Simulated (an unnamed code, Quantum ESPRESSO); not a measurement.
**MgO: band edges in two programs**

Aim: do two plane-wave programs agree on the gap, masses and deformation potentials of MgO?

Program: Quantum ESPRESSO 7.5 and the unnamed code. Level of theory: DFT PBEsol, scalar-relativistic, plane waves, PseudoDojo stringent norm-conserving pseudopotentials, in the first sound run; inputs show where later runs differ. Results are calculated unless marked as measured.

## (1) Starting point

Symmetry: P-6m2, No. 187, hexagonal system. The conventional cell has a = 2.909 Å, b = 2.909 Å, c = 2.657 Å, α = 90.00°, β = 90.00°, γ = 120.00°. Nearest to Mg lie 6 O at 2.14 Å. Nearest to O lie 6 Mg at 2.14 Å. Farther neighbours and most contacts between anions are not listed.

## (2) Ground state, Quantum ESPRESSO

The self-consistent density of the unstrained cell, on which its band runs build.

Input file scf.in:

```
&control
   calculation = 'scf'
   prefix = 'x'
   outdir = './tmp'
   pseudo_dir = './pseudo'
   tprnfor = .true.
   tstress = .true.
/
&system
   ibrav = 0
   nat = 2
   ntyp = 2
   ecutwfc = 92.0
   occupations = 'fixed'
   nbnd = 10
/
&electrons
   conv_thr = 1.0d-12
   mixing_beta = 0.7
   electron_maxstep = 100
/
ATOMIC_SPECIES
 Mg     24.3050  Mg.upf
 O      15.9990  O.upf
CELL_PARAMETERS angstrom
     2.909391912    0.000000000    0.000000000
    -1.454695956    2.519607305    0.000000000
     0.000000000    0.000000000    2.657496193
ATOMIC_POSITIONS crystal
 Mg     0.000000000   0.000000000   0.000000000
 O      0.333333333   0.666666667   0.500000000
K_POINTS automatic
 9 9 8 0 0 0
```

Started as:

```console
$ OMP_NUM_THREADS=1 mpirun -n 4 pw.x -nk 4 -in scf.in > scf.out
```

What it wrote:

```text
Program PWSCF v.7.5

     This program is part of the open-source Quantum ESPRESSO suite
     for quantum simulation of materials; please cite
         "P. Giannozzi et al., J. Phys.:Condens. Matter 21 395502 (2009);
         "P. Giannozzi et al., J. Phys.:Condens. Matter 29 465901 (2017);
         "P. Giannozzi et al., J. Chem. Phys. 152 154105 (2020);
     in publications or presentations arising from this work. More details at

     Message from routine setup:
     using ibrav=0 with symmetry is DISCOURAGED, use correct ibrav instead

     G-vector sticks info
     --------------------
     sticks:   dense  smooth     PW     G-vecs:    dense   smooth      PW
     Sum         769     769    241                15607    15607    2633

     Using Slab Decomposition

     bravais-lattice index     =            0
     lattice parameter (alat)  =       5.4980  a.u.
     unit-cell volume          =     131.4632 (a.u.)^3
     number of atoms/cell      =            2
     number of atomic types    =            2
     number of electrons       =        16.00
     number of Kohn-Sham states=           10
     kinetic-energy cutoff     =      92.0000  Ry
     charge density cutoff     =     368.0000  Ry
     scf convergence threshold =      1.0E-12
     mixing beta               =       0.7000
     number of iterations used =            8  plain     mixing
     Exchange-correlation= PBESOL
                           (   1   4  10   8   0   0   0)

     celldm(1)=   5.497954  celldm(2)=   0.000000  celldm(3)=   0.000000
     celldm(4)=   0.000000  celldm(5)=   0.000000  celldm(6)=   0.000000

     crystal axes: (cart. coord. in units of alat)
               a(1) = (   1.000000   0.000000   0.000000 )
               a(2) = (  -0.500000   0.866025   0.000000 )
               a(3) = (   0.000000   0.000000   0.913420 )

     reciprocal axes: (cart. coord. in units 2 pi/alat)
               b(1) = (  1.000000  0.577350 -0.000000 )
               b(2) = (  0.000000  1.154701  0.000000 )
               b(3) = (  0.000000 -0.000000  1.094787 )

     PseudoPot. # 1 for Mg read from file:
     ./pseudo/Mg.upf
     Pseudo is Norm-conserving, Zval = 10.0
     Using radial grid of 1510 points,  4 beta functions with:
                l(1) =   0
                l(2) =   0
                l(3) =   1
                l(4) =   1

     PseudoPot. # 2 for O  read from file:
     ./pseudo/O.upf
     Pseudo is Norm-conserving + core correction, Zval =  6.0
     Using radial grid of  936 points,  5 beta functions with:
                l(1) =   0
                l(2) =   0
                l(3) =   1
                l(4) =   1
                l(5) =   2

     atomic species   valence    mass     pseudopotential
     Mg               10.00    24.30500     Mg( 1.00)
     O                 6.00    15.99900     O ( 1.00)

     12 Sym. Ops. (no inversion) found

   Cartesian axes

     site n.     atom                  positions (alat units)
         1        Mg     tau(   1) = (   0.0000000   0.0000000   0.0000000  )
         2        O      tau(   2) = (  -0.0000000   0.5773503   0.4567099  )

     number of k points=    60
                       cart. coord. in units 2pi/alat
        k(    1) = (   0.0000000   0.0000000   0.0000000), wk =   0.0030864
        k(    2) = (   0.0000000   0.0000000   0.1368484), wk =   0.0061728
        k(    3) = (   0.0000000   0.0000000   0.2736967), wk =   0.0061728
        k(    4) = (   0.0000000   0.0000000   0.4105451), wk =   0.0061728
        k(    5) = (   0.0000000   0.0000000  -0.5473934), wk =   0.0030864
        k(    6) = (   0.0000000   0.1283001   0.0000000), wk =   0.0185185
        k(    7) = (   0.0000000   0.1283001   0.1368484), wk =   0.0370370
        k(    8) = (   0.0000000   0.1283001   0.2736967), wk =   0.0370370
        k(    9) = (   0.0000000   0.1283001   0.4105451), wk =   0.0370370
        k(   10) = (   0.0000000   0.1283001  -0.5473934), wk =   0.0185185
        k(   11) = (   0.0000000   0.2566001   0.0000000), wk =   0.0185185
        k(   12) = (   0.0000000   0.2566001   0.1368484), wk =   0.0370370
        k(   13) = (   0.0000000   0.2566001   0.2736967), wk =   0.0370370
        k(   14) = (   0.0000000   0.2566001   0.4105451), wk =   0.0370370
        k(   15) = (   0.0000000   0.2566001  -0.5473934), wk =   0.0185185
        k(   16) = (   0.0000000   0.3849002   0.0000000), wk =   0.0185185
[...]
k(   53) = (   0.2222222   0.5132002   0.2736967), wk =   0.0740741
        k(   54) = (   0.2222222   0.5132002   0.4105451), wk =   0.0740741
        k(   55) = (   0.2222222   0.5132002  -0.5473934), wk =   0.0370370
        k(   56) = (   0.3333333   0.5773503   0.0000000), wk =   0.0061728
        k(   57) = (   0.3333333   0.5773503   0.1368484), wk =   0.0123457
        k(   58) = (   0.3333333   0.5773503   0.2736967), wk =   0.0123457
        k(   59) = (   0.3333333   0.5773503   0.4105451), wk =   0.0123457
        k(   60) = (   0.3333333   0.5773503  -0.5473934), wk =   0.0061728

     Dense  grid:    15607 G-vectors     FFT dimensions: (  36,  36,  32)

     Initial potential from superposition of free atoms

     starting charge      15.9992, renormalised to      16.0000
     Starting wfcs are    9 randomized atomic wfcs +    1 random wfcs

     per-process dynamical memory:    17.3 Mb

     Self-consistent Calculation

     iteration #  1     ecut=    92.00 Ry     beta= 0.70
     Davidson diagonalization with overlap
     ethr =  1.00E-02,  avg # of iterations =  4.0

     total energy              =    -151.63152934 Ry
     estimated scf accuracy    <       0.40159464 Ry

     iteration #  2     ecut=    92.00 Ry     beta= 0.70
     Davidson diagonalization with overlap
     ethr =  2.51E-03,  avg # of iterations =  2.0

     total energy              =    -151.73595435 Ry
     estimated scf accuracy    <       0.38394401 Ry

     iteration #  3     ecut=    92.00 Ry     beta= 0.70
     Davidson diagonalization with overlap
     ethr =  2.40E-03,  avg # of iterations =  2.0

     total energy              =    -151.80691322 Ry
     estimated scf accuracy    <       0.00169101 Ry

     iteration #  4     ecut=    92.00 Ry     beta= 0.70
     Davidson diagonalization with overlap
     ethr =  1.06E-05,  avg # of iterations =  2.4

     total energy              =    -151.80713410 Ry
     estimated scf accuracy    <       0.00065076 Ry

     iteration #  5     ecut=    92.00 Ry     beta= 0.70
     Davidson diagonalization with overlap
     ethr =  4.07E-06,  avg # of iterations =  2.0

     total energy              =    -151.80721332 Ry
     estimated scf accuracy    <       0.00001081 Ry

     iteration #  6     ecut=    92.00 Ry     beta= 0.70
     Davidson diagonalization with overlap
     ethr =  6.76E-08,  avg # of iterations =  2.0

     total energy              =    -151.80721711 Ry
     estimated scf accuracy    <       0.00000097 Ry

     iteration #  7     ecut=    92.00 Ry     beta= 0.70
     Davidson diagonalization with overlap
     ethr =  6.09E-09,  avg # of iterations =  1.0

     total energy              =    -151.80721705 Ry
     estimated scf accuracy    <       0.00000022 Ry

     iteration #  8     ecut=    92.00 Ry     beta= 0.70
     Davidson diagonalization with overlap
     ethr =  1.40E-09,  avg # of iterations =  2.0

     total energy              =    -151.80721711 Ry
     estimated scf accuracy    <          9.1E-09 Ry

     iteration #  9     ecut=    92.00 Ry     beta= 0.70
     Davidson diagonalization with overlap
     ethr =  5.70E-11,  avg # of iterations =  2.0

     total energy              =    -151.80721711 Ry
     estimated scf accuracy    <          6.8E-11 Ry

     iteration # 10     ecut=    92.00 Ry     beta= 0.70
     Davidson diagonalization with overlap
     ethr =  4.22E-13,  avg # of iterations =  2.1

     total energy              =    -151.80721711 Ry
     estimated scf accuracy    <          2.6E-11 Ry

     iteration # 11     ecut=    92.00 Ry     beta= 0.70
     Davidson diagonalization with overlap
     ethr =  1.60E-13,  avg # of iterations =  2.0

     End of self-consistent calculation

          k = 0.0000 0.0000 0.0000 (  1977 PWs)   bands (ev):

   -64.8389 -31.7905 -31.7905 -31.7253  -9.3973   7.4592   7.4592   7.6483
    11.2184  19.9774

          k = 0.0000 0.0000 0.1368 (  2013 PWs)   bands (ev):

   -64.8370 -31.7888 -31.7888 -31.7446  -9.2480   6.5305   7.5311   7.5311
    12.0683  20.1191

          k = 0.0000 0.0000 0.2737 (  1977 PWs)   bands (ev):

   -64.8326 -31.7910 -31.7845 -31.7845  -8.8588   4.6394   7.7104   7.7104
    13.5121  19.8332

          k = 0.0000 0.0000 0.4105 (  1948 PWs)   bands (ev):

   -64.8281 -31.8371 -31.7802 -31.7802  -8.4178   3.1250   7.8985   7.8985
    15.0892  18.6032

          k = 0.0000 0.0000-0.5474 (  1948 PWs)   bands (ev):

   -64.8263 -31.8561 -31.7784 -31.7784  -8.2151   2.5434   7.9793   7.9793
    16.4974  17.2161

          k = 0.0000 0.1283 0.0000 (  1997 PWs)   bands (ev):

   -64.8379 -31.8000 -31.7927 -31.7243  -9.2796   6.6500   7.3644   7.6889
    11.9693  20.0079

          k = 0.0000 0.1283 0.1368 (  1979 PWs)   bands (ev):

   -64.8361 -31.7981 -31.7909 -31.7433  -9.1347   6.4048   7.0201   7.4360
    12.6929  20.1191

          k = 0.0000 0.1283 0.2737 (  1960 PWs)   bands (ev):

   -64.8317 -31.7941 -31.7886 -31.7865  -8.7578   4.7411   7.1185   7.6146
    13.9798  19.8202

          k = 0.0000 0.1283 0.4105 (  1958 PWs)   bands (ev):

   -64.8273 -31.8350 -31.7887 -31.7822  -8.3321   3.2770   7.3697   7.8023
    15.3900  18.5812

          k = 0.0000 0.1283-0.5474 (  1950 PWs)   bands (ev):

   -64.8254 -31.8538 -31.7868 -31.7804  -8.1370   2.7108   7.4821   7.8829
    16.8213  17.0892

          k = 0.0000 0.2566 0.0000 (  1975 PWs)   bands (ev):

   -64.8355 -31.8240 -31.7981 -31.7215  -8.9654   5.1895   7.1354   7.7943
    13.2655  19.4400

          k = 0.0000 0.2566 0.1368 (  1965 PWs)   bands (ev):

   -64.8337 -31.8217 -31.7962 -31.7401  -8.8328   5.2819   6.9601   7.2060
    13.8040  19.5498

          k = 0.0000 0.2566 0.2737 (  1960 PWs)   bands (ev):

   -64.8294 -31.8163 -31.7917 -31.7847  -8.4892   4.9320   5.9877   7.3825
    14.7288  19.5406

          k = 0.0000 0.2566 0.4105 (  1958 PWs)   bands (ev):

   -64.8250 -31.8297 -31.8102 -31.7872  -8.1045   3.6857   6.2320   7.5685
    15.4969  18.8618

          k = 0.0000 0.2566-0.5474 (  1962 PWs)   bands (ev):

   -64.8232 -31.8479 -31.8081 -31.7853  -7.9298   3.1640   6.3934   7.6486
    15.8384  18.3756

          k = 0.0000 0.3849 0.0000 (  1964 PWs)   bands (ev):

   -64.8328 -31.8512 -31.8043 -31.7184  -8.5744   3.8891   6.8917   7.9191
    14.2752  18.7398

          k = 0.0000 0.3849 0.1368 (  1960 PWs)   bands (ev):

[...]
k = 0.0000 0.3849 0.2737 (  1954 PWs)   bands (ev):

[...]
k = 0.0000 0.3849 0.4105 (  1953 PWs)   bands (ev):

[...]
k = 0.0000 0.3849-0.5474 (  1964 PWs)   bands (ev):

[...]
k = 0.0000 0.5132-0.5474 (  1960 PWs)   bands (ev):

[...]
k = 0.1111 0.1925-0.5474 (  1964 PWs)   bands (ev):

[...]
k = 0.1111 0.3208-0.5474 (  1960 PWs)   bands (ev):

[...]
k = 0.1111 0.4491-0.5474 (  1956 PWs)   bands (ev):

[...]
k = 0.1111 0.5774-0.5474 (  1952 PWs)   bands (ev):

[...]
k = 0.2222 0.3849-0.5474 (  1962 PWs)   bands (ev):

[...]
k = 0.2222 0.5132 0.0000 (  1951 PWs)   bands (ev):

[...]
k = 0.2222 0.5132 0.1368 (  1961 PWs)   bands (ev):

[...]
k = 0.2222 0.5132 0.2737 (  1960 PWs)   bands (ev):

   -64.8242 -31.8489 -31.8199 -31.7754  -7.8246   4.2550   5.7234   6.0197
    15.5383  19.3620

          k = 0.2222 0.5132 0.4105 (  1955 PWs)   bands (ev):

   -64.8200 -31.8419 -31.8175 -31.8143  -7.5431   4.7179   4.8766   6.0922
    14.7057  19.5372

          k = 0.2222 0.5132-0.5474 (  1956 PWs)   bands (ev):

   -64.8182 -31.8389 -31.8349 -31.8120  -7.4176   4.3395   5.0443   6.2477
    14.2759  19.5593

          k = 0.3333 0.5774 0.0000 (  1968 PWs)   bands (ev):

   -64.8298 -31.8502 -31.8421 -31.7149  -8.1069   4.2588   4.2707   8.0660
    16.5778  19.6269

          k = 0.3333 0.5774 0.1368 (  1956 PWs)   bands (ev):

   -64.8281 -31.8473 -31.8397 -31.7324  -8.0100   4.4094   4.4304   7.4197
    16.3589  19.6653

          k = 0.3333 0.5774 0.2737 (  1956 PWs)   bands (ev):

   -64.8238 -31.8403 -31.8339 -31.7745  -7.7619   4.8087   4.8406   6.0721
    15.6783  19.6250

          k = 0.3333 0.5774 0.4105 (  1965 PWs)   bands (ev):

   -64.8195 -31.8333 -31.8281 -31.8164  -7.4897   4.9022   5.2756   5.2940
    14.7891  19.1634

          k = 0.3333 0.5774-0.5474 (  1974 PWs)   bands (ev):

   -64.8177 -31.8337 -31.8304 -31.8257  -7.3684   4.4494   5.4964   5.4976
    14.3638  18.8003

     highest occupied, lowest unoccupied level (ev):     8.0660   11.2184

!    total energy              =    -151.80721711 Ry
     estimated scf accuracy    <          2.6E-13 Ry

     The total energy is the sum of the following terms:
     one-electron contribution =     -77.35541793 Ry
     hartree contribution      =      42.55455133 Ry
     xc contribution           =     -24.06194863 Ry
     ewald contribution        =     -92.94440188 Ry

     convergence has been achieved in  11 iterations

     Forces acting on atoms (cartesian axes, Ry/au):

     atom    1 type  1   force =     0.00000000    0.00000000    0.00000000
     atom    2 type  2   force =     0.00000000    0.00000000    0.00000000

     Total force =     0.000000     Total SCF correction =     0.000000

     Computing stress (Cartesian axis) and pressure

          total   stress  (Ry/bohr**3)                   (kbar)     P=       -0.04
  -0.00000030   0.00000000  -0.00000000           -0.04        0.00       -0.00
  -0.00000000  -0.00000030   0.00000000           -0.00       -0.04        0.00
   0.00000000   0.00000000  -0.00000023            0.00        0.00       -0.03

     Writing all to output data dir ./tmp/x.save/ :
     XML data file, charge density, pseudopotentials, collected wavefunctions

   JOB DONE.
```

It took 5.7 s on 4 MPI ranks of Arm Neoverse V1, shared host; peak memory 0.08 GiB; 22 s of CPU time.

A gap read on the k-mesh alone can miss the band edges.

Numbers from this step:

```yaml
free_energy: -2065.4424 eV
energy_per_atom: -1032.7212 eV
volume_per_atom: 9.740 Å³
pressure: -0.003667 GPa
gap_on_the_ground_state_mesh: 3.152 eV
```

At this level the gap is 3.15 eV on the k-mesh of the self-consistent run, which can miss the band edges.

(Part 1 of 4 ends here.)

[Launcher and loader lines and one remark on files are left out of these logs.]

[Logs are printed without paths, hosts, clocks, repeated set-up lines and the standing remarks that a program may print on its own settings, such as how far it seeks lower states.]

[Hosts, paths, dates, database ids (printed as entryN), source tags and the programs' standing remarks are cut or masked in the printed files.]
